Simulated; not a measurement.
A series of runs on SnH5CN2Cl3 (Amm2).

It takes space group Amm2 (No. 38, orthorhombic). The conventional cell has a = 6.040 Å, b = 7.718 Å, c = 8.308 Å, α = 90.00°, β = 90.00°, γ = 90.00°. Sn has 6 Cl at 2.74 to 3.03 Å nearest. Nearest to H lie 1 N at 1.02 Å. Nearest to H lie 1 N at 1.01 Å. H has 1 C at 1.09 Å nearest. Nearest to C lie 1 H at 1.09 Å and 2 N at 1.31 Å. Nearest to N lie 2 H at 1.01 to 1.02 Å and 1 C at 1.31 Å. Farther neighbours and most contacts between anions are not listed.

```xyz
12
Lattice="6.0405 0.0000 0.0000 0.0000 3.8592 4.1539 0.0000 -3.8592 4.1539" Properties=species:S:1:pos:R:3 pbc="T T T"
Sn    3.0202    0.0000    3.0926
H     1.2413    0.0000    6.0274
H     4.7992    0.0000    6.0274
H     1.9914    0.0000    7.6114
H     4.0490    0.0000    7.6114
H     0.0000    0.0000    0.4430
C     0.0000    0.0000    7.6574
N     1.1543    0.0000    7.0415
N     4.8862    0.0000    7.0415
Cl    3.0202    1.9473    5.0139
Cl    3.0202   -1.9473    5.0139
Cl    0.0000    0.0000    3.2729
```

The cell and positions are those that the Materials Project relaxed with its own functionals (PBE, PBE+U or r2SCAN), kept fixed.

Gaps on one mesh (2×2×2 mesh, 807 empty bands, screening to 150 eV, PAW set soft_1 files) as the start is changed. Program: an electronic-structure code.

```
                         run  exact-exchange fraction  start gap (eV)  G0W0 gap (eV)
                         PBE                        0           1.253          2.217
 PBE with 5 % exact exchange                     0.05           1.535          2.396
PBE with 35 % exact exchange                     0.35           3.288          3.304
PBE with 40 % exact exchange                      0.4           3.588          3.435
PBE with 50 % exact exchange                      0.5           4.195          3.681
```

Q: Fit the last column against the exact-exchange fraction by a straight line and predict the withheld run, PBE with 15 % exact exchange (exact-exchange fraction = 0.15). How good is the prediction?

Least squares: the means are x = 0.26 and y = 3.007 eV; Σ(x − x̄)(y − ȳ) = 0.5821 and Σ(x − x̄)² = 0.197, so the slope is 2.955.

G0W0: 2.238 +2.9547 x eV, with an r.m.s. residual of 0.024 eV. It predicts 2.682 eV; the run gave 2.726 eV, a miss of +0.044 eV, 3 % of the range of the series. The prediction is good.

The start's gap rises by 5.87 eV per unit and the G0W0 gap by 2.95 eV, 50 % of it: G0W0 removes part of the dependence on its start, not all.

Limits: not at the basis limit; no spin-orbit coupling; coarse k mesh.

Measured cost of this study's runs, whether or not they are used above (G0W0, SnH5CN2Cl3, 12 atoms, k-mesh 2×2×2, cutoff 420 eV, 807 empty bands, screening cutoff 150 eV, contour deformation), all on 1 × NVIDIA H100 80GB HBM3 (shared by up to 6 runs) with 2 threads of AMD EPYC 7R13 (Zen 3), shared host:

| level | runs | wall time |
| --- | --- | --- |
| PBE | 1 | 19 s |
| PBE-type hybrid | 5 | 65 s to 3.7 min each |

[Paths, hosts, dates, memory and timing lines, banners, echoed tables and standing remarks are left out of the program output.]

[Logs are printed without paths, hosts, clocks, repeated set-up lines and the standing remarks that a program may print on its own settings, such as how far it seeks lower states.]

[Runs of the session that timed out or met a known fault of the program may be left out.]

[Cells called generated may have been cut or substituted from an entry of the Crystallography Open Database or the Materials Project.]

[Hosts, paths, dates, database ids (printed as entryN), source tags and the programs' standing remarks are cut or masked in the printed files.]
